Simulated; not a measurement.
# CdHOF (model structure) sheet: optical absorption, part 2 of 2

Aim: how much light one layer of CdHOF (model structure) absorbs, and at which energies. The cell was made here by substitution or stacking, whether or not such a phase is known.

DFT, PBE, plane-wave PAW, default files, scalar-relativistic, independent-particle optical response without local fields.

So far: The starting structure; Relaxation.

### Step 3. Ground state and bands

First the ground state: is it a metal or has it a gap?

This step: DFT, PBE, plane-wave PAW, default files, scalar-relativistic, ground state.

input.yaml

```yaml
crystal:
  lattice:
    - [3.5665019487, 0.0, 0.0]
    - [1.7832509744, 3.0886812902, 0.0]
    - [0.0, 0.0, 29.875769194]
  atoms:
    - { symbol: Cd, position: [0.0, 0.0, 0.3133789582] }
    - { symbol: F, position: [0.3333333333, 0.3333333333, 0.2794421278] }
    - { symbol: O, position: [0.6666666667, 0.6666666667, 0.3493847546] }
    - { symbol: H, position: [0.6666666667, 0.6666666667, 0.3817825341] }
  periodic: [true, true, false]
kpoints:
  mp_grid: { grid: [9, 9, 1] }
  band_path:
    path:
      - [0.0, 0.0, 0.0]
      - [0.0, -0.5, 0.0]
      - [0.33333333, -0.33333333, 0.0]
      - [0.0, 0.0, 0.0]
    npoints: 20
scf:
  occupations: { method: fermi_dirac, width: 0.05 }
  n_extra_bands: 8
hamiltonian:
  xc: pbe
  pseudopotentials: { kind: paw }
output:
  forces: true
  stress: true
  populations: true
  write_bands: true
  write_density: true
  write_potential: true
  elf: true
  volumetric_format: npy
```

Run with:

```
dft run input.yaml --threads 4 --pin off --max-ram 8192MiB --backend cpu --events-out ev --progress --plain --runs-dir out
```

Numbers of over 12 decimals in the logs are rounded to 6 here.

The program printed:

```text
[...]
Crystal: 4 atoms, lattice volume = 329.105 Å³
Basis set: ecut = 420 eV, 6321 PW (Γ), exchange–correlation on 48×48×400 points (8 copies of the dense FFT grid, shifted against one another)
Bands: 25, of which v1, the nominal top of the filled ones, is band 17 counted from 1 (16 counted from 0)
Symmetry: 6 space group operations
[...]
k-points: 12 of 81 (time reversal used)
[...]
SCF iter   1: F=—  HF=-9646.548876 eV  |F-HF|=—  |Δ(HF+E_count)|=         —  Δρ=9.98e-4  dr2=3.93e-3  ethr=1.77e-3  ⟨swp⟩=9.5  Hψ=1909  notcnv=0  defer=10
[...]
SCF iter   7: F=-9646.550000 eV  HF=-9646.550000 eV  |F-HF|=5.88e-8  |Δ(HF+E_count)|=   6.85e-7  Δρ=4.79e-6  dr2=6.80e-8  ethr=2.94e-10  ⟨swp⟩=24.2  Hψ=2989  notcnv=0
SCF 1 converged in 7 iterations: F = -9646.550000 eV  dr2 = 6.80e-8
[...]
NSCF: frozen V_eff on 61 k-points
WARN: The output density's exchange-correlation potential varies sharply where the density is thin. Do not read a vacuum level from v_tot or v_xc, or from such a field of the output density. On a cell that repeats whose density bears no net charge and no dipole along the vacuum's axis use v_es (v_loc + v_h of the components); under efield.dipole_correction with no amplitude use v_es + v_field, which holds any externa [...]
SCF converged after 7 iterations
Free energy (F): -9646.550000 eV
[...]
Internal energy: -9646.550000 eV  (E = F + TS)
E sigma→0 (E₀):  -9646.550000 eV
Fermi energy:    -5.010050 eV
[...]
--- Forces (eV/Å), atoms counted from 1 ---
  atom   1  Cd    -0.00000000     0.00000000    -0.01049796
  atom   2  F      0.00000000    -0.00000000     0.00851060
  atom   3  O      0.00000000    -0.00000000     0.00026917
  atom   4  H      0.00000000     0.00000000     0.00177309
  max |Σ_I F_I| component: 5.49e-5 eV/Å
--- 2D stress c σ (N/m, compression-positive) ---
       -0.015367      -0.000000       0.000000
        0.000000      -0.015367       0.000000
        0.000000       0.000000       0.000000
  P = ½ c Tr σ = -0.0154 N/m
--- Band table (eV; the first three rows and the last of 12) ---
  k-point 0: bands = [... 13 lower, -7.8739, -7.8739, -6.4407, -6.4407, -3.6895 (-3.6895°), -2.0424 (-2.0447°), -1.3393, -0.4617, ... 4 higher]
  k-point 1: bands = [... 13 lower, -7.9189, -7.8994, -6.6743, -6.4716, -3.3250 (-3.3250°), -1.8335 (-1.8360°), -1.1433, -0.2479, ... 4 higher]
  k-point 2: bands = [... 13 lower, -8.0709, -7.9551, -7.1682, -6.5227, -2.4676 (-2.4676°), -1.2361 (-1.2384°), -0.5695, 0.3477, ... 4 higher]
  k-point 11: bands = [... 13 lower, -8.4547, -8.0976, -7.9089, -6.9439, 0.7441, 1.2492, 2.2632 (2.2632°), 2.5247 (2.5247°), ... 4 higher]
  ° read free of the cell's end (the report's vacuum.weakly_bound_levels)
--- Löwdin populations: 4 sites ---
  site symbol       q [e]
     0     Cd     18.5014
     1      F      7.7034
     2      O      6.9731
     3      H      0.6159
  spilling = 0.006065 (of n_electrons = 34.000000)
```

It took 6.8 s on 4 threads of Arm Neoverse V2, shared host; peak memory 0.7 GiB; 26 s of CPU time.

This step gave:

| Item | Value |
| --- | --- |
| free energy | -9646.5500 eV |
| Fermi energy | -5.010 eV |
| gap by band count | 2.751 eV |
| electrons | 34 |
| symmetry operations | 6 |
| gap on the k-mesh | 2.751 eV |
| gap on the path | 2.751 eV |
| least direct gap on the path | 2.751 eV |

There is a gap, 2.75 eV on the path, so no carriers' term is needed. The cell is left with forces up to 0.01 eV/Å after its relaxation.

Electronic bands along the path, in eV, zero at the Fermi level; v1 is the highest filled band, c1 the lowest empty one:

| point | v4 | v3 | v2 | v1 | c1 | c2 | c3 | c4 |
| --- | --- | --- | --- | --- | --- | --- | --- | --- |
| Γ | -2.86 | -2.86 | -1.43 | -1.43 | 1.32 | 2.97 | 3.67 | 4.55 |
| halfway | -3.12 | -2.98 | -2.27 | -1.52 | 2.80 | 3.97 | 4.64 | 5.56 |
| M | -3.67 | -3.52 | -2.53 | -1.52 | 4.95 | 5.70 | 6.29 | 7.32 |
| halfway | -3.60 | -3.30 | -2.60 | -1.77 | 5.29 | 5.92 | 6.56 | 7.70 |
| K | -3.44 | -3.09 | -2.90 | -1.93 | 5.75 | 6.26 | 7.27 | 7.54 |
| halfway | -3.30 | -2.91 | -2.30 | -1.69 | 3.19 | 4.28 | 4.96 | 5.88 |
| Γ | -2.86 | -2.86 | -1.43 | -1.43 | 1.32 | 2.97 | 3.67 | 4.55 |

ELF in the ca plane at fractional y = 0.667, with atoms of O and H within 0.2 Å of it. It is the smooth field of the valence electrons, not physical close to the nuclei.

Ten even steps from '0' (0.00) to '9' (0.97), each cell a mean:
```
00000000000000000003665332000000000000000000
00000000000000000027877886300000000000000000
00000000000000000047547998510000000000000000
00000000000000000048767998410000000000000000
00000000000000000015886554100000000000000000
00000000000001110001343210000000000000000000
00000000000012210111000000000000000000000000
00000000000012321111000000000000000000000000
00000000000001210010121100000000000000000000
```
Atoms in or near the plane, at fractional coordinates: O at (0.35, 0.67), H at (0.38, 0.67).

Valence density in the ca plane at fractional y = 0.667, with atoms of O and H within 0.2 Å of it. It is the smooth field of the valence electrons, not physical close to the nuclei.

Ten steps, logarithmic in the rise over the least value, from '0' (0.0 e/Å³) to '9' (6.4 e/Å³), each cell a mean:
```
00000000000000000111223443210000000000000000
00000000000000000001135886531000000000000000
00000000000000000000137998752000000000000000
00000000000000000000136998642000000000000000
00000000000000000011124665321000000000000000
00000000000000000122233332100000000000000000
00000000000000001233443211000000000000000000
00000000000000001233443210000000000000000000
00000000000000001223333221100000000000000000
```
Atoms in or near the plane, at fractional coordinates: O at (0.35, 0.67), H at (0.38, 0.67).

### Step 4. Spectrum

With the density converged, the vertical transitions are summed over the zone.

This step: DFT, PBE, plane-wave PAW, default files, scalar-relativistic, independent-particle optical response without local fields.

input.yaml, the sections that differ from step 3:

```yaml
kpoints:
  mp_grid: { grid: [9, 9, 1] }
scf:
  occupations: { method: fixed }
output:
  optics:
    e_range: [0, 15]
    de: 0.05
    sigma: 0.1
    nscf_kmesh: { grid: [15, 15, 1] }
    bands: { spectra_wanted_up_to: 15 }
# crystal, hamiltonian: as in step 3
```

The program printed:

```text
[...]
Crystal: 4 atoms, lattice volume = 329.105 Å³
Basis set: ecut = 420 eV, 6321 PW (Γ)
Bands: 21, of which v1, the nominal top of the filled ones, is band 17 counted from 1 (16 counted from 0)
Symmetry: 6 space group operations
[...]
k-points: 12 of 81 (time reversal used)
[...]
SCF iter   1: F=—  HF=-9646.549168 eV  |F-HF|=—  |Δ(HF+E_count)|=         —  Δρ=9.77e-4  dr2=3.96e-3  ethr=1.77e-3  ⟨swp⟩=6.0  Hψ=1163  notcnv=0  defer=24
[...]
SCF iter  11: F=-9646.550094 eV  HF=-9646.550094 eV  |F-HF|=5.46e-11  |Δ(HF+E_count)|=  2.91e-11  Δρ=1.66e-8  dr2=6.05e-13  ethr=1.00e-12  ⟨swp⟩=13.4  Hψ=1240  notcnv=0
SCF 1 converged in 11 iterations: F = -9646.550094 eV  dr2 = 6.05e-13
[...]
output.optics: what the bands over the 65 summed would add to eps1, eps2 and the energy-loss function is held between a lower and an upper bound (8 Lanczos steps). eps1, eps2 and their loss function (loss_summed_bands) are given on every row as the summed bands alone make them. Along an axis, on a row where the two bounds hold the loss function to about 1 % of the greater of itself and 0.5 % of |1/eps|, its cell (loss_completed) is given, with the completed eps1 and eps2 that it is formed of (a cell that is left empty reads nan in the table and null in the record). The two bounds hold it so along every axis on all 301 rows up to 15.000 eV. [rest of the remark cut]
SCF converged after 11 iterations
Free energy (F): -9646.550094 eV
[...]
Internal energy: -9646.550094 eV  (E = F + TS)
E sigma→0 (E₀):  -9646.550094 eV
Fermi energy:    -6.440987 eV
[...]
--- Band table (eV; the first three rows and the last of 12) ---
  k-point 0: bands = [... 13 lower, -7.8741, -7.8741, -6.4410, -6.4410, -3.6886 (-3.6886°), -2.0390 (-2.0417°), -1.3729, -0.4763]
  k-point 1: bands = [... 13 lower, -7.9191, -7.8996, -6.6745, -6.4718, -3.3240 (-3.3239°), -1.8305 (-1.8333°), -1.1770, -0.2632]
  k-point 2: bands = [... 13 lower, -8.0711, -7.9553, -7.1684, -6.5229, -2.4659 (-2.4659°), -1.2336 (-1.2363°), -0.6033, 0.3316]
  k-point 11: bands = [... 13 lower, -8.4549, -8.0978, -7.9091, -6.9441, 0.7440, 1.2521, 2.2673, 2.5267]
  ° read free of the cell's end (the report's vacuum.weakly_bound_levels)
```

Wall time 41 s (4 threads); peak memory 1.2 GiB.

This step gave:

```
static polarisability along x                         : 0.8137 Å
onset (0.5 % absorbance, or the direct gap if higher) : 2.788 eV
strongest absorbance peak                             : 13.87 eV
peak absorbance                                       : 6.828 %
least direct gap on the mesh                          : 2.752 eV
bands summed                                          : 65
spectra valid up to                                   : 20.87 eV
program's estimate of the k-sum error in Im epsilon   : 0.09 %
electrons in the f-sum                                : 8.585
```

The absorbance of the free sheet, E ∥ x or y has structure finer than the step of the table below, so its rows give means over 0.5 eV, whole bins alone (the curve runs from 0 to 15 eV). Peaks (eV: height): 9.10: 5.31, 10.60: 5.24, 11.35: 5.20, 12.10: 5.32, 13.00: 4.92, 13.85: 6.79.

Absorbance of the free sheet, E ∥ x or y against photon energy; means over each step:

photon energy (eV), absorbance of the free sheet, E ∥ x or y (%) and a bar:
```
      2.0       0.00 
      2.5       0.04 
      3.0       0.66 ###
      3.5       0.65 ###
      4.0       0.86 ####
      4.5       1.92 ##########
      5.0       1.68 #########
      5.5       1.55 ########
      6.0       2.37 ############
      6.5       2.63 #############
      7.0       2.79 ##############
      7.5       2.91 ###############
      8.0       3.22 ################
      8.5       4.52 #######################
      9.0       4.91 #########################
      9.5       3.61 ##################
     10.0       3.09 ################
     10.5       4.71 ########################
     11.0       4.08 #####################
     11.5       4.38 ######################
     12.0       4.34 ######################
     12.5       3.88 ####################
     13.0       4.35 ######################
     13.5       4.03 ####################
     14.0       5.93 ##############################
     14.5       4.79 ########################
```

The Im polarisability per area, E ∥ x or y has structure finer than the step of the table below, so its rows give means over 0.5 eV, whole bins alone (the curve runs from 0 to 15 eV). Peaks (eV: height): 4.30: 0.762, 8.45: 0.973, 9.10: 0.968, 10.60: 0.820, 11.35: 0.759, 12.10: 0.730, 13.85: 0.827.

Im polarisability per area, E ∥ x or y against photon energy; means over each step:

| photon energy (eV) | Im polarisability per area, E ∥ x or y (Å) |
| --- | --- |
| 2.0 | 0 |
| 2.5 | 0.0237 |
| 3.0 | 0.346 |
| 3.5 | 0.293 |
| 4.0 | 0.337 |
| 4.5 | 0.684 |
| 5.0 | 0.539 |
| 5.5 | 0.449 |
| 6.0 | 0.633 |
| 6.5 | 0.655 |
| 7.0 | 0.644 |
| 7.5 | 0.627 |
| 8.0 | 0.652 |
| 8.5 | 0.876 |
| 9.0 | 0.902 |
| 9.5 | 0.621 |
| 10.0 | 0.501 |
| 10.5 | 0.739 |
| 11.0 | 0.607 |
| 11.5 | 0.628 |
| 12.0 | 0.593 |
| 12.5 | 0.507 |
| 13.0 | 0.550 |
| 13.5 | 0.488 |
| 14.0 | 0.709 |
| 14.5 | 0.545 |

Re polarisability per area, E ∥ x or y against photon energy:

photon energy (eV), Re polarisability per area, E ∥ x or y (Å) and a bar:
```
      0.0       0.81 ######################
      0.5       0.82 #######################
      1.0       0.83 #######################
      1.5       0.86 ########################
      2.0       0.92 #########################
      2.5       1.05 #############################
      3.0       1.01 ############################
      3.5       0.93 ##########################
      4.0       1.08 ##############################
      4.5       0.83 #######################
      5.0       0.72 ####################
      5.5       0.74 ####################
      6.0       0.83 #######################
      6.5       0.61 #################
      7.0       0.64 ##################
      7.5       0.56 ###############
      8.0       0.66 ##################
      8.5       0.46 #############
      9.0       0.33 #########
      9.5       0.12 ###
     10.0       0.32 #########
     10.5       0.35 ##########
     11.0       0.21 ######
     11.5       0.01 
     12.0       0.29 ########
     12.5       0.20 ######
     13.0       0.16 ####
     13.5       0.22 ######
     14.0       0.00 
     14.5       0.03 #
     15.0       0.04 #
```

### Step 5. Static response with local fields

Perturbation theory gives the static response with local fields and the functional's kernel, and it needs no empty bands.

This step: DFT, PBE, plane-wave PAW, default files, scalar-relativistic, static field response by perturbation theory with local fields.

input.yaml, as its differences from that of step 4:

```diff
@@ -18,8 +18,2 @@
   pseudopotentials: { kind: paw }
-output:
-  optics:
-    e_range: [0, 15]
-    de: 0.05
-    sigma: 0.1
-    nscf_kmesh: { grid: [15, 15, 1] }
-    bands: { spectra_wanted_up_to: 15 }
+dielectric: {}
```

The program printed:

```text
[...]
Crystal: 4 atoms, lattice volume = 329.105 Å³
Basis set: ecut = 420 eV, 6321 PW (Γ), exchange–correlation on 48×48×400 points (8 copies of the dense FFT grid, shifted against one another)
Bands: 21, of which v1, the nominal top of the filled ones, is band 17 counted from 1 (16 counted from 0)
Symmetry: 6 space group operations
k-points: 25 of 81 (irreducible under 2 space group operations, time reversal used)
[...]
SCF iter   1: F=—  HF=-9646.549214 eV  |F-HF|=—  |Δ(HF+E_count)|=         —  Δρ=9.69e-4  dr2=3.94e-3  ethr=1.77e-3  ⟨swp⟩=6.1  Hψ=2434  notcnv=0  defer=50
[...]
SCF iter  10: F=-9646.550000 eV  HF=-9646.550000 eV  |F-HF|=4.18e-11  |Δ(HF+E_count)|=  3.26e-10  Δρ=7.76e-8  dr2=9.02e-12  ethr=1.00e-12  ⟨swp⟩=13.5  Hψ=2630  notcnv=0
SCF 1 converged in 10 iterations: F = -9646.550000 eV  dr2 = 9.02e-12
[...]
DFPT response loops at Γ: preconditioner auto → none (the input reference at scf.mixing.eps_inf says where Resta's filter doesn't serve); β = 0.50; Broyden in place of MSR1
── the response to a field inside a basis, on 10×10×1 k-points: an SCF that follows is theirs, and a resumed run solves both again ──
Bands: 18, of which v1, the nominal top of the filled ones, is band 17 counted from 1 (16 counted from 0)
k-points: 30 of 100 (irreducible under 2 space group operations, time reversal used)
[...]
Eigensolver: Dense (30 Hₖ)
SCF iter   1: F=—  HF=-9646.545424 eV  |F-HF|=—  |Δ(HF+E_count)|=         —  Δρ=2.02e-4  dr2=2.65e-5  ethr=1.00e-1
[...]
SCF iter   5: F=-9646.545430 eV  HF=-9646.545430 eV  |F-HF|=1.62e-9  |Δ(HF+E_count)|=   4.60e-8  Δρ=3.66e-6  dr2=2.02e-8  ethr=7.51e-10
SCF 1 converged in 5 iterations: F = -9646.545430 eV  dr2 = 2.02e-8
[...]
SCF converged after 10 iterations
Free energy (F): -9646.550000 eV
[...]
Internal energy: -9646.550000 eV  (E = F + TS)
E sigma→0 (E₀):  -9646.550000 eV
Fermi energy:    -6.441082 eV
[...]
--- Band table (eV; the first three rows and the last of 25) ---
  k-point 0: bands = [... 13 lower, -7.8742, -7.8742, -6.4411, -6.4411, -3.6895 (-3.6895°), -2.0394 (-2.0417°), -1.3371, -0.4594]
  k-point 1: bands = [... 13 lower, -7.9192, -7.8997, -6.6746, -6.4719, -3.3249 (-3.3249°), -1.8306 (-1.8331°), -1.1411, -0.2454]
  k-point 2: bands = [... 13 lower, -8.0712, -7.9554, -7.1685, -6.5230, -2.4673 (-2.4673°), -1.2336 (-1.2359°), -0.5671, 0.3505]
  k-point 24: bands = [... 13 lower, -8.5733, -8.1592, -7.6967, -6.8720, 0.2566 (0.2566°), 0.8064 (0.8064°), 2.0684, 2.3017]
  ° read free of the cell's end (the report's vacuum.weakly_bound_levels)
--- Dielectric response (ions clamped): 3 representative field directions + reference, inside a basis on a mesh of 100 k-points (Σ response iterations 18) ---
  ε∞ (high-frequency dielectric tensor):
        1.330756    -0.000000     0.000000
       -0.000000     1.330756    -0.000000
        0.000000    -0.000000     1.096971
  α∞ (the layer's polarisability for a field applied outside it; Å, Gaussian; ε∞ is over the cell's 29.876 Å):
        0.786352    -0.000000     0.000000
       -0.000000     0.786352    -0.000000
        0.000000    -0.000000     0.230543
  Born effective charges Z* (e; rows j = field, columns β = displacement):
    site 0:
         2.54422    0.00000    0.00000
        -0.00000    2.54422   -0.00000
         0.00000   -0.00000    0.68565
    site 1:
        -1.28823    0.00000   -0.00000
        -0.00000   -1.28823    0.00000
        -0.00000    0.00000   -0.38498
    site 2:
        -1.47015   -0.00000   -0.00000
         0.00000   -1.47015    0.00000
        -0.00000    0.00000   -0.34071
    site 3:
         0.21415   -0.00000    0.00000
        -0.00000    0.21415   -0.00000
         0.00000   -0.00000    0.04004
  Z* charge neutrality: 2.541e-3 e pre-enforcement
  solved inside a basis spanned on kpoints, on 10×10×1 k-points, its susceptibility summed on 14×14×1: ε∞ is read to err by 1.4e-3, Z* by 2.2e-2 e (field_mesh: kpoints solves on kpoints); Z* is corrected for what the basis lacks
```

The job ended after 31 s (4 threads; peak memory 1.2 GiB; 1.9 min of CPU time).

This step gave:

| Quantity | Value |
| --- | --- |
| static polarisability along x | 0.7864 Å |

Polarisability per area with local fields (Å):

```
0.7864 0.0000 0.0000
0.0000 0.7864 0.0000
0.0000 0.0000 0.2305
```

Diagonal elements. Born, by row:

| atom | Z*xx (e) | Z*yy (e) | Z*zz (e) |
| --- | --- | --- | --- |
| Cd1 | 2.544 | 2.544 | 0.686 |
| F2 | -1.288 | -1.288 | -0.385 |
| O3 | -1.47 | -1.47 | -0.341 |
| H4 | 0.214 | 0.214 | 0.04 |

The principal values of the polarisability per area with local fields are 0.2305, 0.7864 and 0.7864 Å.

### Step 6. Outcome

```json
{
  "gap on the path": "2.75 eV",
  "least direct gap on the path": "2.75 eV",
  "static polarisability along x": "0.814 Å",
  "onset (0.5 % absorbance, or the direct gap if higher)": "2.79 eV",
  "strongest absorbance peak": "13.9 eV",
  "peak absorbance": "6.83 %",
  "static polarisability along x (static response with local fields)": "0.786 Å"
}
```

**Reading.** At this level (PBE, independent particles) the CdHOF sheet has a static in-plane polarisability of 0.81 Å (0.79 Å with local fields) and absorbs 0.0 % of green light at normal incidence. The gap on the path is direct, 2.75 eV. In the base run the highest peak of the absorbance is 6.8 % of normally incident light, at 13.87 eV (E ∥ x, up to 15 eV). With local fields and the functional's kernel the static response is 0.786 against 0.814 for independent particles (-3 %). In the base spectrum excitons and phonon-assisted transitions are missing, and so are local fields; PBE gaps are as a rule too small, which pulls the onset down and the polarisability up. In the base run ε includes the program's bounded estimate of what the bands above those summed add. In the base run the cell is 29.9 Å high, and the in-plane polarisability is (ε − 1) times that height over 4π; a run in another cell uses its own height.

[Logs are printed without paths, hosts, clocks, repeated set-up lines and the standing remarks that a program may print on its own settings, such as how far it seeks lower states.]

[Hosts, paths, dates, database ids (printed as entryN), source tags and the programs' standing remarks are cut or masked in the printed files.]
